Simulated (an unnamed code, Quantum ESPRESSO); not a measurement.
# RbBr: band edges in two programs

Wanted: the same band-edge quantities of RbBr from two programs at one cell.

Calculated with Quantum ESPRESSO 7.5 and the unnamed code; DFT LDA, scalar-relativistic, plane waves, PseudoDojo stringent norm-conserving pseudopotentials, in the first sound run; inputs show where later runs differ.

## (1) The structure

It takes space group Pm-3m (No. 221, cubic). The conventional cell has a = 3.966 Å, b = 3.966 Å, c = 3.966 Å, α = 90.00°, β = 90.00°, γ = 90.00°. Nearest to Rb lie 8 Br at 3.44 Å. Br has 8 Rb at 3.44 Å nearest. Farther neighbours and most contacts between anions are not listed.

## (2) Ground state, Quantum ESPRESSO

The self-consistent density of the unstrained cell, on which its band runs build.

scf.in

```
 &control
    calculation='scf',
    prefix='x',
    outdir='./tmp',
    pseudo_dir='./pseudo',
    tprnfor=.true.,
    tstress=.true.,
 /
 &system
    ibrav=0,
    nat=2,
    ntyp=2,
    ecutwfc=76.0,
    occupations='fixed',
    nbnd=15,
 /
 &electrons
    conv_thr=1.0d-12,
    mixing_beta=0.7,
    electron_maxstep=100,
 /
ATOMIC_SPECIES
 Rb     85.4678  Rb.upf
 Br     79.9040  Br.upf
CELL_PARAMETERS angstrom
     3.966479231    0.000000000    0.000000000
     0.000000000    3.966479231    0.000000000
     0.000000000    0.000000000    3.966479231
ATOMIC_POSITIONS crystal
 Rb     0.000000000   0.000000000   0.000000000
 Br     0.500000000   0.500000000   0.500000000
K_POINTS automatic
 6 6 6 0 0 0
```

Command:

```bash
$ OMP_NUM_THREADS=1 mpirun -n 4 pw.x -nk 4 -in scf.in > scf.out
```

What it wrote:

```text
Program PWSCF v.7.5

     This program is part of the open-source Quantum ESPRESSO suite
     for quantum simulation of materials; please cite
         "P. Giannozzi et al., J. Phys.:Condens. Matter 21 395502 (2009);
         "P. Giannozzi et al., J. Phys.:Condens. Matter 29 465901 (2017);
         "P. Giannozzi et al., J. Chem. Phys. 152 154105 (2020);
     in publications or presentations arising from this work. More details at

     Message from routine setup:
     using ibrav=0 with symmetry is DISCOURAGED, use correct ibrav instead

     G-vector sticks info
     --------------------
     sticks:   dense  smooth     PW     G-vecs:    dense   smooth      PW
     Sum        1353    1353    401                37561    37561    6031

     Using Slab Decomposition

     bravais-lattice index     =            0
     lattice parameter (alat)  =       7.4956  a.u.
     unit-cell volume          =     421.1261 (a.u.)^3
     number of atoms/cell      =            2
     number of atomic types    =            2
     number of electrons       =        26.00
     number of Kohn-Sham states=           15
     kinetic-energy cutoff     =      76.0000  Ry
     charge density cutoff     =     304.0000  Ry
     scf convergence threshold =      1.0E-12
     mixing beta               =       0.7000
     number of iterations used =            8  plain     mixing
     Exchange-correlation= SLA  PW   NOGX NOGC
                           (   1   4   0   0   0   0   0)

     celldm(1)=   7.495559  celldm(2)=   0.000000  celldm(3)=   0.000000
     celldm(4)=   0.000000  celldm(5)=   0.000000  celldm(6)=   0.000000

     crystal axes: (cart. coord. in units of alat)
               a(1) = (   1.000000   0.000000   0.000000 )
               a(2) = (   0.000000   1.000000   0.000000 )
               a(3) = (   0.000000   0.000000   1.000000 )

     reciprocal axes: (cart. coord. in units 2 pi/alat)
               b(1) = (  1.000000  0.000000  0.000000 )
               b(2) = (  0.000000  1.000000  0.000000 )
               b(3) = (  0.000000  0.000000  1.000000 )

     PseudoPot. # 1 for Rb read from file:
     ./pseudo/Rb.upf
     Pseudo is Norm-conserving + core correction, Zval =  9.0
     Using radial grid of 2226 points,  6 beta functions with:
                l(1) =   0
                l(2) =   0
                l(3) =   1
                l(4) =   1
                l(5) =   2
                l(6) =   2

     PseudoPot. # 2 for Br read from file:
     ./pseudo/Br.upf
     Pseudo is Norm-conserving + core correction, Zval = 17.0
     Using radial grid of 1084 points,  6 beta functions with:
                l(1) =   0
                l(2) =   0
                l(3) =   1
                l(4) =   1
                l(5) =   2
                l(6) =   2

     atomic species   valence    mass     pseudopotential
     Rb                9.00    85.46780     Rb( 1.00)
     Br               17.00    79.90400     Br( 1.00)

     48 Sym. Ops., with inversion, found

   Cartesian axes

     site n.     atom                  positions (alat units)
         1        Rb     tau(   1) = (   0.0000000   0.0000000   0.0000000  )
         2        Br     tau(   2) = (   0.5000000   0.5000000   0.5000000  )

     number of k points=    20
                       cart. coord. in units 2pi/alat
        k(    1) = (   0.0000000   0.0000000   0.0000000), wk =   0.0092593
        k(    2) = (   0.0000000   0.0000000   0.1666667), wk =   0.0555556
        k(    3) = (   0.0000000   0.0000000   0.3333333), wk =   0.0555556
        k(    4) = (   0.0000000   0.0000000  -0.5000000), wk =   0.0277778
        k(    5) = (   0.0000000   0.1666667   0.1666667), wk =   0.1111111
        k(    6) = (   0.0000000   0.1666667   0.3333333), wk =   0.2222222
        k(    7) = (   0.0000000   0.1666667  -0.5000000), wk =   0.1111111
        k(    8) = (   0.0000000   0.3333333   0.3333333), wk =   0.1111111
        k(    9) = (   0.0000000   0.3333333  -0.5000000), wk =   0.1111111
        k(   10) = (   0.0000000  -0.5000000  -0.5000000), wk =   0.0277778
        k(   11) = (   0.1666667   0.1666667   0.1666667), wk =   0.0740741
        k(   12) = (   0.1666667   0.1666667   0.3333333), wk =   0.2222222
        k(   13) = (   0.1666667   0.1666667  -0.5000000), wk =   0.1111111
        k(   14) = (   0.1666667   0.3333333   0.3333333), wk =   0.2222222
        k(   15) = (   0.1666667   0.3333333  -0.5000000), wk =   0.2222222
        k(   16) = (   0.1666667  -0.5000000  -0.5000000), wk =   0.0555556
        k(   17) = (   0.3333333   0.3333333   0.3333333), wk =   0.0740741
        k(   18) = (   0.3333333   0.3333333  -0.5000000), wk =   0.1111111
        k(   19) = (   0.3333333  -0.5000000  -0.5000000), wk =   0.0555556
        k(   20) = (  -0.5000000  -0.5000000  -0.5000000), wk =   0.0092593

     Dense  grid:    37561 G-vectors     FFT dimensions: (  45,  45,  45)

     Initial potential from superposition of free atoms

     starting charge      25.9799, renormalised to      26.0000
     Starting wfcs are   14 randomized atomic wfcs +    1 random wfcs

     per-process dynamical memory:    28.2 Mb

     Self-consistent Calculation

     iteration #  1     ecut=    76.00 Ry     beta= 0.70
     Davidson diagonalization with overlap
     ethr =  1.00E-02,  avg # of iterations =  5.0

     Threshold (ethr) on eigenvalues was too large:
     Diagonalizing with lowered threshold

     Davidson diagonalization with overlap
     ethr =  1.48E-04,  avg # of iterations =  2.8

     total energy              =    -334.35902763 Ry
     estimated scf accuracy    <       0.03553097 Ry

     iteration #  2     ecut=    76.00 Ry     beta= 0.70
     Davidson diagonalization with overlap
     ethr =  1.37E-04,  avg # of iterations =  2.7

     total energy              =    -334.36902503 Ry
     estimated scf accuracy    <       0.00841459 Ry

     iteration #  3     ecut=    76.00 Ry     beta= 0.70
     Davidson diagonalization with overlap
     ethr =  3.24E-05,  avg # of iterations =  2.4

     total energy              =    -334.37079009 Ry
     estimated scf accuracy    <       0.00011802 Ry

     iteration #  4     ecut=    76.00 Ry     beta= 0.70
     Davidson diagonalization with overlap
     ethr =  4.54E-07,  avg # of iterations =  5.5

     total energy              =    -334.37081331 Ry
     estimated scf accuracy    <       0.00001252 Ry

     iteration #  5     ecut=    76.00 Ry     beta= 0.70
     Davidson diagonalization with overlap
     ethr =  4.82E-08,  avg # of iterations =  2.1

     total energy              =    -334.37081632 Ry
     estimated scf accuracy    <       0.00000016 Ry

     iteration #  6     ecut=    76.00 Ry     beta= 0.70
     Davidson diagonalization with overlap
     ethr =  6.22E-10,  avg # of iterations =  3.8

     total energy              =    -334.37081639 Ry
     estimated scf accuracy    <       0.00000007 Ry

     iteration #  7     ecut=    76.00 Ry     beta= 0.70
     Davidson diagonalization with overlap
     ethr =  2.59E-10,  avg # of iterations =  2.0

     total energy              =    -334.37081639 Ry
     estimated scf accuracy    <       0.00000001 Ry

     iteration #  8     ecut=    76.00 Ry     beta= 0.70
     Davidson diagonalization with overlap
     ethr =  4.07E-11,  avg # of iterations =  2.6

     total energy              =    -334.37081639 Ry
     estimated scf accuracy    <          4.2E-10 Ry

     iteration #  9     ecut=    76.00 Ry     beta= 0.70
     Davidson diagonalization with overlap
     ethr =  1.61E-12,  avg # of iterations =  3.0

     total energy              =    -334.37081639 Ry
     estimated scf accuracy    <          5.4E-11 Ry

     iteration # 10     ecut=    76.00 Ry     beta= 0.70
     Davidson diagonalization with overlap
     ethr =  2.08E-13,  avg # of iterations =  2.2

     total energy              =    -334.37081639 Ry
     estimated scf accuracy    <          4.7E-12 Ry

     iteration # 11     ecut=    76.00 Ry     beta= 0.70
     Davidson diagonalization with overlap
     ethr =  1.00E-13,  avg # of iterations =  1.1

     End of self-consistent calculation

          k = 0.0000 0.0000 0.0000 (  4729 PWs)   bands (ev):

   -54.1064 -54.1064 -54.1064 -54.1047 -54.1047 -20.2247  -8.2388  -4.1776
    -4.1776  -4.1776   4.5149   4.5149   4.5149   8.7831   9.8209

          k = 0.0000 0.0000 0.1667 (  4733 PWs)   bands (ev):

   -54.1064 -54.1064 -54.1064 -54.1047 -54.1047 -20.2157  -8.2423  -4.2265
    -4.1581  -4.1581   3.8673   4.4788   4.4788   9.5382  10.0512

          k = 0.0000 0.0000 0.3333 (  4725 PWs)   bands (ev):

   -54.1064 -54.1064 -54.1064 -54.1047 -54.1046 -20.1976  -8.2535  -4.3055
    -4.1183  -4.1183   2.9232   4.4034   4.4034  10.6961  10.9911

          k = 0.0000 0.0000-0.5000 (  4700 PWs)   bands (ev):

   -54.1064 -54.1064 -54.1064 -54.1047 -54.1046 -20.1885  -8.2613  -4.3358
    -4.0982  -4.0982   2.5376   4.3640   4.3640  11.2872  12.0441

          k = 0.0000 0.1667 0.1667 (  4723 PWs)   bands (ev):

   -54.1064 -54.1064 -54.1064 -54.1047 -54.1047 -20.2070  -8.2291  -4.3010
    -4.1581  -4.1401   3.7248   4.1542   4.4699  10.0575  10.4906

          k = 0.0000 0.1667 0.3333 (  4724 PWs)   bands (ev):

   -54.1064 -54.1064 -54.1064 -54.1047 -54.1046 -20.1893  -8.2062  -4.3904
    -4.2039  -4.1038   3.0713   4.0869   4.4483  10.9213  11.0494

          k = 0.0000 0.1667-0.5000 (  4726 PWs)   bands (ev):

   -54.1064 -54.1064 -54.1064 -54.1047 -54.1046 -20.1804  -8.1967  -4.4079
    -4.2475  -4.0854   2.7629   4.0935   4.4355  11.1518  11.7419

          k = 0.0000 0.3333 0.3333 (  4703 PWs)   bands (ev):

   -54.1064 -54.1064 -54.1064 -54.1047 -54.1046 -20.1727  -8.1081  -4.5386
    -4.3882  -4.0744   3.2856   3.6554   4.5407  10.4494  11.1460

          k = 0.0000 0.3333-0.5000 (  4704 PWs)   bands (ev):

   -54.1064 -54.1064 -54.1064 -54.1047 -54.1046 -20.1643  -8.0574  -4.5661
    -4.5241  -4.0595   3.2232   3.6511   4.5882  10.1872  11.0341

          k = 0.0000-0.5000-0.5000 (  4684 PWs)   bands (ev):

   -54.1064 -54.1064 -54.1064 -54.1047 -54.1046 -20.1562  -7.9818  -4.6532
    -4.6532  -4.0465   3.4658   3.4658   4.6700   9.6970  10.7323

          k = 0.1667 0.1667 0.1667 (  4752 PWs)   bands (ev):

   -54.1064 -54.1064 -54.1064 -54.1047 -54.1047 -20.1984  -8.2052  -4.2772
    -4.2772  -4.1288   3.7488   4.1041   4.1041  10.6047  11.1287

          k = 0.1667 0.1667 0.3333 (  4706 PWs)   bands (ev):

   -54.1064 -54.1064 -54.1064 -54.1047 -54.1046 -20.1812  -8.1594  -4.4124
    -4.2288  -4.1966   3.2044   3.9996   4.1643  11.3561  11.4288

          k = 0.1667 0.1667-0.5000 (  4704 PWs)   bands (ev):

   -54.1064 -54.1064 -54.1064 -54.1047 -54.1046 -20.1725  -8.1377  -4.4541
    -4.2509  -4.2041   2.9146   3.9452   4.2724  11.6118  11.7342

          k = 0.1667 0.3333 0.3333 (  4700 PWs)   bands (ev):

   -54.1064 -54.1064 -54.1064 -54.1046 -54.1046 -20.1649  -8.0623  -4.5067
    -4.4005  -4.2002   3.3494   3.5569   4.1195  11.0045  11.8711

          k = 0.1667 0.3333-0.5000 (  4702 PWs)   bands (ev):

   -54.1064 -54.1064 -54.1064 -54.1046 -54.1046 -20.1566  -8.0120  -4.5585
    -4.4944  -4.1857   3.2019   3.5295   4.1698  10.6887  11.7178

          k = 0.1667-0.5000-0.5000 (  4696 PWs)   bands (ev):

   -54.1064 -54.1064 -54.1064 -54.1046 -54.1046 -20.1487  -7.9445  -4.6174
    -4.6174  -4.1670   3.3397   3.3397   4.1362  10.3184  11.6828

          k = 0.3333 0.3333 0.3333 (  4707 PWs)   bands (ev):

   -54.1064 -54.1064 -54.1064 -54.1046 -54.1046 -20.1491  -7.9670  -4.4412
    -4.4412  -4.4261   3.3581   3.3581   3.5494  11.7057  12.4786

          k = 0.3333 0.3333-0.5000 (  4720 PWs)   bands (ev):

   -54.1064 -54.1064 -54.1064 -54.1046 -54.1046 -20.1413  -7.9172  -4.5470
    -4.4501  -4.4075   3.1340   3.2580   3.5377  11.6582  12.4240

          k = 0.3333-0.5000-0.5000 (  4716 PWs)   bands (ev):

   -54.1064 -54.1064 -54.1064 -54.1046 -54.1046 -20.1335  -7.8677  -4.5435
    -4.5435  -4.3961   3.0895   3.0895   3.3096  11.8842  12.8082

          k =-0.5000-0.5000-0.5000 (  4680 PWs)   bands (ev):

   -54.1064 -54.1064 -54.1064 -54.1046 -54.1046 -20.1259  -7.8281  -4.5054
    -4.5054  -4.5054   2.9654   2.9654   2.9654  13.0653  13.0653

     highest occupied, lowest unoccupied level (ev):     4.6700    8.7831

!    total energy              =    -334.37081639 Ry
     estimated scf accuracy    <          5.9E-14 Ry

     The total energy is the sum of the following terms:
     one-electron contribution =    -190.34702894 Ry
     hartree contribution      =      96.38704071 Ry
     xc contribution           =     -67.61619060 Ry
     ewald contribution        =    -172.79463756 Ry

     convergence has been achieved in  11 iterations

     Forces acting on atoms (cartesian axes, Ry/au):

     atom    1 type  1   force =     0.00000000    0.00000000    0.00000000
     atom    2 type  2   force =     0.00000000    0.00000000    0.00000000

     Total force =     0.000000     Total SCF correction =     0.000000

     Computing stress (Cartesian axis) and pressure

          total   stress  (Ry/bohr**3)                   (kbar)     P=        0.02
   0.00000013   0.00000000   0.00000000            0.02        0.00        0.00
   0.00000000   0.00000013   0.00000000            0.00        0.02        0.00
   0.00000000   0.00000000   0.00000013            0.00        0.00        0.02

     Writing all to output data dir ./tmp/x.save/ :
     XML data file, charge density, pseudopotentials, collected wavefunctions

   JOB DONE.
```

Elapsed: 8 s, on 4 MPI ranks of Arm Neoverse V1, shared host; peak memory 0.08 GiB; 32 s of CPU time.

Numbers from this step:

* free energy: -4549.3467 eV
* energy per atom: -2274.6734 eV
* volume per atom: 31.20 Å³
* pressure: 0.002 GPa
* gap on the ground-state mesh: 4.113 eV

At this level the gap is 4.11 eV on the k-mesh of the self-consistent run, which can miss the band edges.

(Part 1 of 4 ends here.)

[Launcher and loader lines and one remark on files are left out of these logs.]

[Logs are printed without paths, hosts, clocks, repeated set-up lines and the standing remarks that a program may print on its own settings, such as how far it seeks lower states.]

[Hosts, paths, dates, database ids (printed as entryN), source tags and the programs' standing remarks are cut or masked in the printed files.]
